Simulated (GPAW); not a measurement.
**SrTiO3 (Tausonite): changed settings of a GW run in GPAW**

Aim: change inputs of a GW run on SrTiO3 (Tausonite) and see what moves.

Method: PBE and many-body steps on it, plane waves, in GPAW 26.7.0.

### 1. The structure

It takes space group Pm-3m (No. 221, cubic). Conventional cell: a = 3.905 Å, b = 3.905 Å, c = 3.905 Å, α = 90.00°, β = 90.00°, γ = 90.00°. Nearest to Sr lie 12 O at 2.76 Å. Nearest to Ti lie 6 O at 1.95 Å. O has 2 Ti at 1.95 Å and 4 Sr at 2.76 Å nearest. Farther neighbours and most contacts between anions are not listed.

As a file:

```xyz
5
Lattice="3.9053 0.0000 0.0000 0.0000 3.9053 0.0000 0.0000 0.0000 3.9053" Properties=species:S:1:pos:R:3 pbc="T T T"
Sr    1.9526    1.9526    1.9526
Ti    0.0000    0.0000    0.0000
O     1.9526    0.0000    0.0000
O     0.0000    1.9526    0.0000
O     0.0000    0.0000    1.9526
```

The cell and positions come from the Crystallography Open Database and are kept as given unless a step says otherwise.

### 2. Base

This step: GPAW 26.7.0; G0W0 on PBE, plane waves, PAW.

Now the one-shot GW correction: screening in the RPA, then the self-energy of the levels asked for.

File run.py:

```python
import json
import numpy as np
from gpaw.mpi import world
from gpaw.response.g0w0 import G0W0

gw = G0W0('full.gpw',
    filename='gw',
    kpts=[0, 9],
    bands=(18, 22),
    ecut=105,
    nbands=145,
    integrate_gamma='WS',
    ppa=True)
gw.calculate()
res = {mode: {k: v for k, v in r.items() if k != 'sigma_eskwn'}
       for mode, r in gw.all_results.items()}

if world.rank == 0:
    with open('result.json', 'w') as f:
        json.dump(res, f, default=lambda x: x.tolist())
```

On the command line:

```bash
$ mpirun -n 4 gpaw python run.py
```

Numbers of over 12 decimals in the logs are rounded to 6 here.

What it wrote:

```text
Using integrator: PointIntegrator
FrequencyGridDescriptor(from 0.000+0.000j to 0.000+27.211j eV, 2 points)
Nonperiodic BCs:  [False False False]
Using integrator: PointIntegrator
FrequencyGridDescriptor(from 0.000+0.000j to 0.000+27.211j eV, 2 points)
Nonperiodic BCs:  [False False False]
  ___  _ _ _
 |   || | | |
 | | || | | |
 |__ ||_____|
 |___|

BZ k-points: Symmetries present (total): 48

  [... matrices ...]
64 k-points: 4 x 4 x 4 Monkhorst-Pack grid + [1/8,1/8,1/8]
10 k-points in the irreducible part of the Brillouin zone
       k-points in crystal coordinates                weights
   0:     0.00000000    0.00000000    0.00000000          1/64
   1:     0.25000000    0.00000000    0.00000000          6/64
   2:     0.25000000    0.25000000    0.00000000         12/64
   3:     0.25000000    0.25000000    0.25000000          8/64
   4:     0.50000000    0.00000000    0.00000000          3/64
   5:     0.50000000    0.25000000    0.00000000         12/64
   6:     0.50000000    0.25000000    0.25000000         12/64
   7:     0.50000000    0.50000000    0.00000000          3/64
   8:     0.50000000    0.50000000    0.25000000          6/64
   9:     0.50000000    0.50000000    0.50000000          1/64

Distributing spins, k-points and bands (1 x 2 x 4) over 4 processes
Number of blocks: 1

Quasi particle states:
k-points (IBZ indices): [0, 9]
Band range: (18, 22)
  [... matrices ...]
Computational parameters:
Plane wave cut-off: 105 eV
Number of bands: 145
Coulomb cutoff: None
Broadening: 0.1 eV

fxc modes: GW
Kernel: RPA
Using Godby-Needs plasmon-pole approximation:
  Fitting energy: i*E0, E0 = 1.000 Hartree
Summing all q:

Calculating screened Coulomb potential
No Coulomb truncation
FrequencyGridDescriptor(from 0.000+0.000j to 0.000+27.211j eV, 2 points)
Removing empty qpoint cache files...

Calculating chi0 body with:
    Ground state adapter containing:
    Number of spins: 1
    Number of kpoints: 64
    Number of irreducible kpoints: 10
    Number of completely occupied states: 20
    Number of partially occupied states: 20
    Occupied states memory: 4.21875 M / cpu

    Linear response parametrization:
    q_c: [0.0, 0.0, 0.0]
    Number of frequency points: 2
    Planewave cutoff: 105.0
    Number of bands: 145
    Number of planewaves: 147
    Broadening (eta): 1e-06
    comm.size: 4
    kncomm.size: 4
    blockcomm.size: 1

    Memory estimate of potentially large arrays:
        chi0_wGG: 0.659454 M / cpu
Integrating chi0 body.

Symmetries of q_c:
    Direct symmetries (Uq -> q): 48
    Indirect symmetries (TUq -> q): 0
In total 48 allowed symmetries.

  [... matrices ...]
10 groups of equivalent kpoints. 84.375% reduction.

Integral kind: response function
Integrating chi0 head and wings.

Symmetries of q_c:
    Direct symmetries (Uq -> q): 48
    Indirect symmetries (TUq -> q): 0
In total 48 allowed symmetries.

  [... matrices ...]
10 groups of equivalent kpoints. 84.375% reduction.

Integral kind: response function wings

Calculating chi0 body with:
    Ground state adapter containing:
    Number of spins: 1
    Number of kpoints: 64
    Number of irreducible kpoints: 10
    Number of completely occupied states: 20
    Number of partially occupied states: 20
    Occupied states memory: 4.21875 M / cpu

    Linear response parametrization:
[... the further q-points ...]

Results:
f:      Occupation numbers
eps:     KS-eigenvalues [eV]
vxc:     KS vxc [eV]
exx:     Exact exchange [eV]
sigma:   Self-energies [eV]
dsigma:  Self-energy derivatives
Z:       Renormalization factors
qp:      QP-energies [eV]

k-point 0 (0): (0.000, 0.000, 0.000)                GW
band       f     eps     vxc     exx   sigma  dsigma       Z      qp
                                                                   GW
  18   1.000   6.196 -21.536 -26.320   4.590  -0.301   0.769   6.048
  19   1.000   6.196 -21.536 -26.319   4.590  -0.301   0.769   6.048
  20   0.000   8.446 -20.286 -12.644  -5.516  -0.291   0.775  10.093
  21   0.000   8.446 -20.286 -12.644  -5.516  -0.291   0.775  10.093

k-point 1 (9): (0.500, 0.500, 0.500)                GW
band       f     eps     vxc     exx   sigma  dsigma       Z      qp
                                                                   GW
  18   1.000   6.545 -21.039 -26.052   4.790  -0.310   0.763   6.376
  19   1.000   6.545 -21.039 -26.052   4.790  -0.310   0.763   6.375
  20   0.000  11.051 -23.837 -14.502  -6.664  -0.394   0.717  12.967
  21   0.000  11.051 -23.837 -14.502  -6.664  -0.394   0.717  12.967
```

It took 64 s on 4 MPI ranks of Arm Neoverse V1, shared host; peak memory 1.8 GiB; 4.3 min of CPU time.

This step gave:

| Property | Result |
| --- | --- |
| G0W0 gap on the points computed | 3.718 eV |
| least direct G0W0 gap on the computed points | 4.045 eV |
| Z at the valence top | 0.7631 |
| Z at the conduction bottom | 0.7745 |
| starting gap on the mesh | 1.901 eV |
| k of the valence top | 0.5, 0.5, 0.5 |
| k of the conduction bottom | 0, 0, 0 |

The gap on the mesh goes from 1.90 eV to 3.72 eV, a correction of +1.82 eV.

### 3. Fit frequency of the plasmon pole

Changes to run.py since step 2:

```diff
@@ -9,6 +9,7 @@
     bands=(18, 22),
-    ecut=105,
-    nbands=145,
+    ecut=140,
+    nbands=224,
     integrate_gamma='WS',
-    ppa=True)
+    ppa=True,
+    E0=50.0)
 gw.calculate()
```

On the command line:

```bash
$ mpirun -n 4 gpaw python run.py
```

What it wrote:

```text
Using integrator: PointIntegrator
FrequencyGridDescriptor(from 0.000+0.000j to 0.000+50.000j eV, 2 points)
Nonperiodic BCs:  [False False False]
Using integrator: PointIntegrator
FrequencyGridDescriptor(from 0.000+0.000j to 0.000+50.000j eV, 2 points)
Nonperiodic BCs:  [False False False]
  ___  _ _ _
 |   || | | |
 | | || | | |
 |__ ||_____|
 |___|

BZ k-points: Symmetries present (total): 48

  [... matrices ...]
64 k-points: 4 x 4 x 4 Monkhorst-Pack grid + [1/8,1/8,1/8]
10 k-points in the irreducible part of the Brillouin zone
       k-points in crystal coordinates                weights
   0:     0.00000000    0.00000000    0.00000000          1/64
   1:     0.25000000    0.00000000    0.00000000          6/64
   2:     0.25000000    0.25000000    0.00000000         12/64
[...]
8:     0.50000000    0.50000000    0.25000000          6/64
   9:     0.50000000    0.50000000    0.50000000          1/64

Distributing spins, k-points and bands (1 x 2 x 4) over 4 processes
Number of blocks: 1

Quasi particle states:
k-points (IBZ indices): [0, 9]
Band range: (18, 22)
  [... matrices ...]
Computational parameters:
Plane wave cut-off: 140 eV
Number of bands: 224
Coulomb cutoff: None
Broadening: 0.1 eV

fxc modes: GW
Kernel: RPA
Using Godby-Needs plasmon-pole approximation:
  Fitting energy: i*E0, E0 = 1.837 Hartree
Summing all q:

Calculating screened Coulomb potential
No Coulomb truncation
FrequencyGridDescriptor(from 0.000+0.000j to 0.000+50.000j eV, 2 points)
Removing empty qpoint cache files...

Calculating chi0 body with:
    Ground state adapter containing:
    Number of spins: 1
    Number of kpoints: 64
    Number of irreducible kpoints: 10
    Number of completely occupied states: 20
    Number of partially occupied states: 20
[...]
Number of frequency points: 2
    Planewave cutoff: 140.0
    Number of bands: 224
    Number of planewaves: 251
    Broadening (eta): 1e-06
    comm.size: 4
    kncomm.size: 4
    blockcomm.size: 1

    Memory estimate of potentially large arrays:
        chi0_wGG: 1.922638 M / cpu
Integrating chi0 body.

Symmetries of q_c:
    Direct symmetries (Uq -> q): 48
    Indirect symmetries (TUq -> q): 0
In total 48 allowed symmetries.

  [... matrices ...]
10 groups of equivalent kpoints. 84.375% reduction.

Integral kind: response function
Integrating chi0 head and wings.

Symmetries of q_c:
    Direct symmetries (Uq -> q): 48
    Indirect symmetries (TUq -> q): 0
In total 48 allowed symmetries.

  [... matrices ...]
10 groups of equivalent kpoints. 84.375% reduction.

Integral kind: response function wings

Calculating chi0 body with:
    Ground state adapter containing:
    Number of spins: 1
    Number of kpoints: 64
    Number of irreducible kpoints: 10
    Number of completely occupied states: 20
    Number of partially occupied states: 20
    Occupied states memory: 4.21875 M / cpu

    Linear response parametrization:
[... the further q-points ...]

Results:
f:      Occupation numbers
eps:     KS-eigenvalues [eV]
vxc:     KS vxc [eV]
exx:     Exact exchange [eV]
sigma:   Self-energies [eV]
dsigma:  Self-energy derivatives
Z:       Renormalization factors
qp:      QP-energies [eV]

k-point 0 (0): (0.000, 0.000, 0.000)                GW
band       f     eps     vxc     exx   sigma  dsigma       Z      qp
                                                                   GW
  18   1.000   6.196 -21.536 -26.320   4.327  -0.274   0.785   5.838
  19   1.000   6.196 -21.536 -26.319   4.327  -0.274   0.785   5.839
  20   0.000   8.446 -20.286 -12.644  -5.708  -0.256   0.796   9.986
[...]
k-point 1 (9): (0.500, 0.500, 0.500)                GW
band       f     eps     vxc     exx   sigma  dsigma       Z      qp
                                                                   GW
[...]
20   0.000  11.051 -23.837 -14.502  -6.811  -0.334   0.750  12.944
  21   0.000  11.051 -23.837 -14.502  -6.811  -0.334   0.750  12.944
```

The job ended after 2 min (4 MPI ranks; peak memory 1.8 GiB; 8.1 min of CPU time).

This step gave:

| Quantity | Value |
| --- | --- |
| G0W0 gap on the points computed | 3.811 eV |
| least direct G0W0 gap on the computed points | 4.148 eV |
| Z at the valence top | 0.7792 |
| Z at the conduction bottom | 0.7964 |
| starting gap on the mesh | 1.901 eV |
| k of the valence top | 0.5, 0.5, 0.5 |
| k of the conduction bottom | 0, 0, 0 |

Against G0W0 in GPAW (4×4×4 mesh, 145 bands, screening to 105 eV, Godby-Needs plasmon pole), the gap moves by +0.094 eV.

### 4. Bands and relbands together

Changes to run.py since step 3:

```diff
@@ -13,3 +13,3 @@
     ppa=True,
-    E0=50.0)
+    relbands=(-1, 1))
 gw.calculate()
```

On the command line:

```bash
$ mpirun -n 4 gpaw python run.py
```

What it wrote:

```text
Using integrator: PointIntegrator
FrequencyGridDescriptor(from 0.000+0.000j to 0.000+27.211j eV, 2 points)
Nonperiodic BCs:  [False False False]
Using integrator: PointIntegrator
FrequencyGridDescriptor(from 0.000+0.000j to 0.000+27.211j eV, 2 points)
Nonperiodic BCs:  [False False False]

--- the script ended with ---
ValueError: Use bands or relbands!
```

Elapsed: 13 s, on 4 MPI ranks; peak memory 0.6 GiB.

The run stopped with an error after 13 s.

The program's words: ValueError: Use bands or relbands!

The fault put into this input: bands and relbands together.

### 5. The runs together

Times are wall times on 4 MPI ranks of Arm Neoverse V1, shared host, good to a factor of about two.

| run | mesh | bands | screening cutoff (eV) | DFT gap (eV) | gap on the mesh (eV) | direct (eV) | time |
| --- | --- | --- | --- | --- | --- | --- | --- |
| base | 4×4×4 | 145 | 105 | 1.901 | 3.718 | 4.045 | 64 s |
| fit frequency of the plasmon pole | 4×4×4 | 224 | 140 | 1.901 | 3.811 | 4.148 | 2 min |

### 6. Summary of results

| Item | Value |
| --- | --- |
| base | 3.718 eV |
| fit frequency of the plasmon pole | 3.811 eV |
| known limits | not at the basis limit; no spin-orbit coupling; coarse k mesh |

In words: Fit frequency of the plasmon pole: +0.094 eV against base (keys changed: ecut_chi, nbands and E0; the shift is their joint effect). Bands and cutoff are finite, so the gap is not at the basis limit. The miss can reach some tenths of an eV and take either sign; the mesh is an error of its own. These stock PAW sets were not made for GW. In the G0W0 runs levels were corrected at 2 k points alone, so a gap called «on the mesh» is the least over those, and an edge elsewhere would be missed. The 4×4×4 mesh is coarse for this cell, which bears on the long-range parts of exchange and screening. This is the ideal cubic cell; many perovskites, halides above all, are cubic only on average, and local tilts or off-centring can widen the gap. The many-body steps are scalar-relativistic: spin-orbit coupling is not in them.

[Paths, hosts, dates, memory and timing lines, banners, echoed tables and standing remarks are left out of the program output.]

[Logs are printed without paths, hosts, clocks, repeated set-up lines and the standing remarks that a program may print on its own settings, such as how far it seeks lower states.]

[Runs of the session that timed out or met a known fault of the program may be left out.]

[Hosts, paths, dates, database ids (printed as entryN), source tags and the programs' standing remarks are cut or masked in the printed files.]
